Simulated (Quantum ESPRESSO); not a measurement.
# Fixed-spin-moment curve of CrB2

Wanted: E(M) for CrB2 from a parallel start.

Calculated with Quantum ESPRESSO 7.5; PBE; plane waves with GBRV 1.5 PBE potentials, no spin-orbit coupling.

## 1. Starting point

The structure is hexagonal, space group P6/mmm (No. 191). Conventional cell: a = 2.970 Å, b = 2.970 Å, c = 3.070 Å, α = 90.00°, β = 90.00°, γ = 120.00°. Nearest to Cr lie 12 B at 2.30 Å. Nearest to B lie 3 B at 1.71 Å and 6 Cr at 2.30 Å. Farther neighbours are not listed.

The cell comes from the Crystallography Open Database.

## 2. No moment imposed

ASE passes magmoms on as starting_magnetization. pw.x reads values of 1 or more as Bohr magnetons; where all are smaller, it reads them as fractions of the valence charge.

The input, pw.py:

```python
from ase import Atoms
from ase.calculators.espresso import Espresso, EspressoProfile

atoms = Atoms(['Cr', 'B', 'B'],
    cell=[[2.97, 0.0, 0.0],
         [-1.485, 2.57209545, 0.0],
         [0.0, 0.0, 3.07]],
    scaled_positions=[[0.0, 0.0, 0.0],
         [0.33333333, 0.66666667, 0.5],
         [0.66666667, 0.33333333, 0.5]],
    pbc=True,
    magmoms=[2.5, 0.0, 0.0])
input_data = {
    'control': {'calculation': 'scf', 'prefix': 'pwscf', 'outdir': './tmp', 'disk_io': 'nowf', 'tprnfor': True, 'tstress': True},
    'system': {'ecutwfc': 40.0, 'ecutrho': 280.0, 'nbnd': 18, 'occupations': 'smearing', 'smearing': 'fd', 'degauss': 0.00734986, 'nspin': 2},
    'electrons': {'conv_thr': 6e-09, 'electron_maxstep': 150, 'mixing_beta': 0.3},
}
atoms.calc = Espresso(
    profile=EspressoProfile(command='mpirun -n 2 pw.x -nk 2', pseudo_dir='pseudo'),
    pseudopotentials={'Cr': 'cr_pbe_v1.5.uspp.F.UPF', 'B': 'b_pbe_v1.4.uspp.F.UPF'},
    input_data=input_data,
    kpts=(10, 10, 10),
    koffset=(0, 0, 0))
energy = atoms.get_potential_energy(force_consistent=True)
print(f'free energy: {energy:.6f} eV')
print('site moments (muB):', atoms.get_magnetic_moments().round(3))
```

The input, espresso.pwi:

```
&CONTROL
   calculation      = 'scf'
   tstress          = .true.
   tprnfor          = .true.
   outdir           = './tmp'
   prefix           = 'pwscf'
   disk_io          = 'nowf'
   pseudo_dir       = 'pseudo'
/
&SYSTEM
   nbnd             = 18
   ecutwfc          = 40.0
   ecutrho          = 280.0
   occupations      = 'smearing'
   degauss          = 0.00734986
   smearing         = 'fd'
   nspin            = 2
   starting_magnetization(1) = 2.5
   starting_magnetization(2) = 0.0
   ntyp             = 2
   nat              = 3
   ibrav            = 0
/
&ELECTRONS
   electron_maxstep = 150
   conv_thr         = 6e-09
   mixing_beta      = 0.3
/
&IONS
/
&CELL
/
&FCP
/
&RISM
/
ATOMIC_SPECIES
Cr  51.9961 cr_pbe_v1.5.uspp.F.UPF
B  10.81 b_pbe_v1.4.uspp.F.UPF

K_POINTS automatic
10 10 10  0 0 0

CELL_PARAMETERS angstrom
2.97000000000000 0.00000000000000 0.00000000000000
-1.48500000000000 2.57209545000000 0.00000000000000
0.00000000000000 0.00000000000000 3.07000000000000

ATOMIC_POSITIONS angstrom
Cr  0.0000000000 0.0000000000 0.0000000000  
B  -0.0000000149 1.7147303086 1.5350000000  
B  1.4850000149 0.8573651414 1.5350000000
```

Run with:

```bash
> OMP_NUM_THREADS=1 python3 pw.py > pw.log
```

The log of the run:

```text
free energy: -2562.737368 eV
site moments (muB): [ 1.224 -0.014 -0.014]

--- espresso.pwo ---
Program PWSCF v.7.5 starts

Warning: card &CELL ignored
Warning: card &FCP ignored
Warning: card &RISM ignored

     Message from routine setup:
     using ibrav=0 with symmetry is DISCOURAGED, use correct ibrav instead

     K-points division:     npool     =       2
     Subspace diagonalization in iterative solution of the eigenvalue problem:

     G-vector sticks info
     --------------------
     sticks:   dense  smooth     PW     G-vecs:    dense   smooth      PW
     Sum         595     349    109                12505     5399    1009

     Using Slab Decomposition

     bravais-lattice index     =            0
     lattice parameter (alat)  =       5.6125  a.u.
     unit-cell volume          =     158.2627 (a.u.)^3
     number of atoms/cell      =            3
     number of atomic types    =            2
     number of electrons       =        20.00
     number of Kohn-Sham states=           18
     kinetic-energy cutoff     =      40.0000  Ry
     charge density cutoff     =     280.0000  Ry
     scf convergence threshold =      6.0E-09
     mixing beta               =       0.3000
     number of iterations used =            8  plain     mixing
     Exchange-correlation=  SLA  PW   PBX  PBC
                           (   1   4   3   4   0   0   0)

     celldm(1)=   5.612487  celldm(2)=   0.000000  celldm(3)=   0.000000
     celldm(4)=   0.000000  celldm(5)=   0.000000  celldm(6)=   0.000000

     crystal axes: (cart. coord. in units of alat)
               a(1) = (   1.000000   0.000000   0.000000 )
               a(2) = (  -0.500000   0.866025   0.000000 )
               a(3) = (   0.000000   0.000000   1.033670 )

     reciprocal axes: (cart. coord. in units 2 pi/alat)
               b(1) = (  1.000000  0.577350 -0.000000 )
               b(2) = (  0.000000  1.154701  0.000000 )
               b(3) = (  0.000000 -0.000000  0.967427 )

     PseudoPot. # 1 for Cr read from file:
     cr_pbe_v1.5.uspp.F.UPF
     Pseudo is Ultrasoft + core correction, Zval = 14.0
     Generated by new atomic code, or converted to UPF format
     Using radial grid of  857 points,  6 beta functions with:
                l(1) =   0
                l(2) =   0
                l(3) =   1
                l(4) =   1
                l(5) =   2
                l(6) =   2
     Q(r) pseudized with  8 coefficients,  rinner =    0.950   0.950   0.950
                                                       0.950   0.950

     PseudoPot. # 2 for B  read from file:
     b_pbe_v1.4.uspp.F.UPF
     Pseudo is Ultrasoft + core correction, Zval =  3.0
     Generated by new atomic code, or converted to UPF format
     Using radial grid of  781 points,  4 beta functions with:
                l(1) =   0
                l(2) =   0
                l(3) =   1
                l(4) =   1
     Q(r) pseudized with  8 coefficients,  rinner =    1.100   1.100   1.100

     atomic species   valence    mass     pseudopotential
     Cr               14.00    51.99610     Cr( 1.00)
     B                 3.00    10.81000     B ( 1.00)

     Starting magnetic structure
     atomic species   magnetization
     Cr              0.179
     B               0.000

     24 Sym. Ops., with inversion, found

   Cartesian axes

     site n.     atom                  positions (alat units)
         1        Cr     tau(   1) = (   0.0000000   0.0000000   0.0000000  )
         2        B      tau(   2) = (  -0.0000000   0.5773503   0.5168350  )
         3        B      tau(   3) = (   0.5000000   0.2886751   0.5168350  )

     number of k points=    84  Fermi-Dirac smearing, width (Ry)=  0.0073
                       cart. coord. in units 2pi/alat
        k(    1) = (   0.0000000   0.0000000   0.0000000), wk =   0.0010000
        k(    2) = (   0.0000000   0.0000000   0.0967427), wk =   0.0020000
        k(    3) = (   0.0000000   0.0000000   0.1934853), wk =   0.0020000
        k(    4) = (   0.0000000   0.0000000   0.2902280), wk =   0.0020000
        k(    5) = (   0.0000000   0.0000000   0.3869707), wk =   0.0020000
        [... 79 further k-points ...]

     Dense  grid:    12505 G-vectors     FFT dimensions: (  30,  30,  32)

     Smooth grid:     5399 G-vectors     FFT dimensions: (  24,  24,  24)

     Check: negative core charge=   -0.000006
     Generating pointlists ...
     new r_m :   0.3196 (alat units)  1.7940 (a.u.) for type    1
     new r_m :   0.2382 (alat units)  1.3367 (a.u.) for type    2

     Initial potential from superposition of free atoms

     starting charge      18.9994, renormalised to      20.0000

     negative rho (up, down):  1.080E-03 7.475E-04
     Starting wfcs are   18 randomized atomic wfcs

     Self-consistent Calculation

     iteration #  1     ecut=    40.00 Ry     beta= 0.30
     Davidson diagonalization with overlap
     ethr =  1.00E-02,  avg # of iterations =  4.1

     negative rho (up, down):  1.212E-03 1.104E-03

     total energy              =    -187.23999551 Ry
     estimated scf accuracy    <       3.93166556 Ry

     total magnetization       =     0.69 Bohr mag/cell
     absolute magnetization    =     0.77 Bohr mag/cell

     iteration #  2     ecut=    40.00 Ry     beta= 0.30
     Davidson diagonalization with overlap
     ethr =  1.00E-02,  avg # of iterations =  2.3

     negative rho (up, down):  8.698E-04 1.079E-03

     total energy              =    -188.03028460 Ry
     estimated scf accuracy    <       2.00434728 Ry

     total magnetization       =     1.57 Bohr mag/cell
     absolute magnetization    =     1.89 Bohr mag/cell

     iteration #  3     ecut=    40.00 Ry     beta= 0.30
     Davidson diagonalization with overlap
     ethr =  1.00E-02,  avg # of iterations =  1.0

     negative rho (up, down):  6.209E-04 1.275E-03

     total energy              =    -188.34576297 Ry
     estimated scf accuracy    <       0.04767143 Ry

     total magnetization       =     1.53 Bohr mag/cell
     absolute magnetization    =     1.65 Bohr mag/cell

     [... further iterations left out ...]

     iteration # 11     ecut=    40.00 Ry     beta= 0.30
     Davidson diagonalization with overlap
     ethr =  8.61E-08,  avg # of iterations =  1.8

     negative rho (up, down):  2.879E-04 1.440E-03

     total energy              =    -188.35773168 Ry
     estimated scf accuracy    <       0.00000586 Ry

     total magnetization       =     1.30 Bohr mag/cell
     absolute magnetization    =     1.40 Bohr mag/cell

     iteration # 12     ecut=    40.00 Ry     beta= 0.30
     Davidson diagonalization with overlap
     ethr =  2.93E-08,  avg # of iterations =  1.7

     negative rho (up, down):  2.867E-04 1.441E-03

     total energy              =    -188.35773876 Ry
     estimated scf accuracy    <       0.00000003 Ry

     total magnetization       =     1.28 Bohr mag/cell
     absolute magnetization    =     1.39 Bohr mag/cell

     iteration # 13     ecut=    40.00 Ry     beta= 0.30
     Davidson diagonalization with overlap
     ethr =  1.48E-10,  avg # of iterations =  3.0

     negative rho (up, down):  2.864E-04 1.442E-03

     total energy              =    -188.35773885 Ry
     estimated scf accuracy    <       0.00000001 Ry

     total magnetization       =     1.29 Bohr mag/cell
     absolute magnetization    =     1.39 Bohr mag/cell

     iteration # 14     ecut=    40.00 Ry     beta= 0.30
     Davidson diagonalization with overlap
     ethr =  5.99E-11,  avg # of iterations =  2.0

     negative rho (up, down):  2.863E-04 1.442E-03

     Magnetic moment per site  (integrated on atomic sphere of radius R)
     atom   1 (R=0.320)  charge= 11.8108  magn=  1.2236
     atom   2 (R=0.238)  charge=  1.3351  magn= -0.0145
     atom   3 (R=0.238)  charge=  1.3351  magn= -0.0145

     End of self-consistent calculation

     Number of k-points >= 100: set verbosity='high' to print the bands.

     the Fermi energy is    16.4723 ev

!    total energy              =    -188.35773887 Ry
     estimated scf accuracy    <          2.5E-09 Ry
     smearing contrib. (-TS)   =      -0.00497061 Ry
     internal energy E=F+TS    =    -188.35276826 Ry

     The total energy is F=E-TS. E is the sum of the following terms:
     one-electron contribution =     -69.31014200 Ry
     hartree contribution      =      45.93187162 Ry
     xc contribution           =     -28.60851391 Ry
     ewald contribution        =    -136.36598397 Ry

     total magnetization       =     1.29 Bohr mag/cell
     absolute magnetization    =     1.39 Bohr mag/cell

     convergence has been achieved in  14 iterations

     negative rho (up, down):  2.863E-04 1.442E-03

     Forces acting on atoms (cartesian axes, Ry/au):

     atom    1 type  1   force =     0.00000000    0.00000000    0.00000000
     atom    2 type  2   force =     0.00000000   -0.00000000    0.00000000
     atom    3 type  2   force =    -0.00000000   -0.00000000    0.00000000

     Total force =     0.000000     Total SCF correction =     0.000000

     Computing stress (Cartesian axis) and pressure

     negative rho (up, down):  2.863E-04 1.442E-03
          total   stress  (Ry/bohr**3)                   (kbar)     P=      -40.40
  -0.00020343   0.00000000   0.00000000          -29.93        0.00        0.00
   0.00000000  -0.00020343   0.00000000            0.00      -29.93        0.00
   0.00000000   0.00000000  -0.00041695            0.00        0.00      -61.33

=------------------------------------------------------------------------------=
   JOB DONE.
=------------------------------------------------------------------------------=
```

Wall time 12 s (2 MPI ranks of Intel Xeon 6975P-C (Granite Rapids), shared host); peak memory 0.27 GiB.

Spin moment in the atom's sphere by atom:

```csv
atom,spin moment in the atom's sphere (μB)
Cr1,1.22
B2,-0.01
B3,-0.01
```

Numbers from this step:

```yaml
smearing_term_ts: 0.06763 eV
pressure: -4.040 GPa
magnetization: 1.286 μB
absolute_magnetization: 1.388 μB
final_state: ferromagnetic
```

## 3. Moment fixed at 0 μB

The two spin channels are filled to separate Fermi energies, so that the total moment meets the target. Half of the up one less the down one is the slope dE/dM.

Changes to pw.py since step 2:

```diff
@@ -11,6 +11,6 @@
     pbc=True,
-    magmoms=[2.5, 0.0, 0.0])
+    magmoms=[0.125, 0.0, 0.0])
 input_data = {
     'control': {'calculation': 'scf', 'prefix': 'pwscf', 'outdir': './tmp', 'disk_io': 'nowf', 'tprnfor': True, 'tstress': True},
-    'system': {'ecutwfc': 40.0, 'ecutrho': 280.0, 'nbnd': 18, 'occupations': 'smearing', 'smearing': 'fd', 'degauss': 0.00734986, 'nspin': 2},
+    'system': {'ecutwfc': 40.0, 'ecutrho': 280.0, 'nbnd': 18, 'occupations': 'smearing', 'smearing': 'fd', 'degauss': 0.00734986, 'nspin': 2, 'tot_magnetization': 0.0},
     'electrons': {'conv_thr': 6e-09, 'electron_maxstep': 150, 'mixing_beta': 0.3},
```

Changes to espresso.pwi since step 2:

```diff
@@ -11,2 +11,3 @@
    nbnd             = 18
+   tot_magnetization = 0.0
    ecutwfc          = 40.0
@@ -17,3 +18,3 @@
    nspin            = 2
-   starting_magnetization(1) = 2.5
+   starting_magnetization(1) = 0.125
    starting_magnetization(2) = 0.0
```

Run with:

```bash
> OMP_NUM_THREADS=1 python3 pw.py > pw.log
```

The log of the run:

```text
     [... lines left out ...]
free energy: -2562.666784 eV
site moments (muB): [-0.  0.  0.]
--- espresso.pwo ---
Program PWSCF v.7.5 starts
     [... lines left out ...]
     number of atoms/cell      =            3
     [... lines left out ...]
     number of electrons       =        20.00 (up:  10.00, down:  10.00)
     number of Kohn-Sham states=           18
     kinetic-energy cutoff     =      40.0000  Ry
     charge density cutoff     =     280.0000  Ry
     scf convergence threshold =      6.0E-09
     [... lines left out ...]
     24 Sym. Ops., with inversion, found
     [... lines left out ...]
     number of k points=    84  Fermi-Dirac smearing, width (Ry)=  0.0073
     [... lines left out ...]
     iteration # 14     ecut=    40.00 Ry     beta= 0.30
     [... lines left out ...]
     Magnetic moment per site  (integrated on atomic sphere of radius R)
     atom   1 (R=0.320)  charge= 11.8029  magn= -0.0001
     atom   2 (R=0.238)  charge=  1.3323  magn=  0.0000
     atom   3 (R=0.238)  charge=  1.3323  magn=  0.0000
     [... lines left out ...]
     the spin up/dw Fermi energies are    16.6314   16.6306 ev
!    total energy              =    -188.35255105 Ry
     estimated scf accuracy    <          5.7E-09 Ry
     smearing contrib. (-TS)   =      -0.00656455 Ry
     [... lines left out ...]
     total magnetization       =    -0.00 Bohr mag/cell
     absolute magnetization    =     0.00 Bohr mag/cell
     convergence has been achieved in  14 iterations
     [... lines left out ...]
     Total force =     0.000000     Total SCF correction =     0.000000
     [... lines left out ...]
          total   stress  (Ry/bohr**3)                   (kbar)     P=      -86.05
     [... lines left out ...]
```

Run time: 13 s. Hardware: 2 MPI ranks; peak memory 0.27 GiB.

This step gave:

```yaml
magnetization: 0 μB
absolute_magnetization: 0 μB
half_the_difference_of_the_two_fermi_energies: 0.4 meV
largest_moment: 0 μB
```

[end of part 1 of 2]

[Logs and program files are shortened in this print: banners, set-up blocks, solver, clock and traceback lines can be left out without a mark of their own.]

[Logs are printed without paths, hosts, clocks, repeated set-up lines and the standing remarks that a program may print on its own settings, such as how far it seeks lower states.]

[Hosts, paths, dates, database ids (printed as entryN), source tags and the programs' standing remarks are cut or masked in the printed files.]

[Where a cell is said to come from a database of computed structures, the database is the Materials Project.]
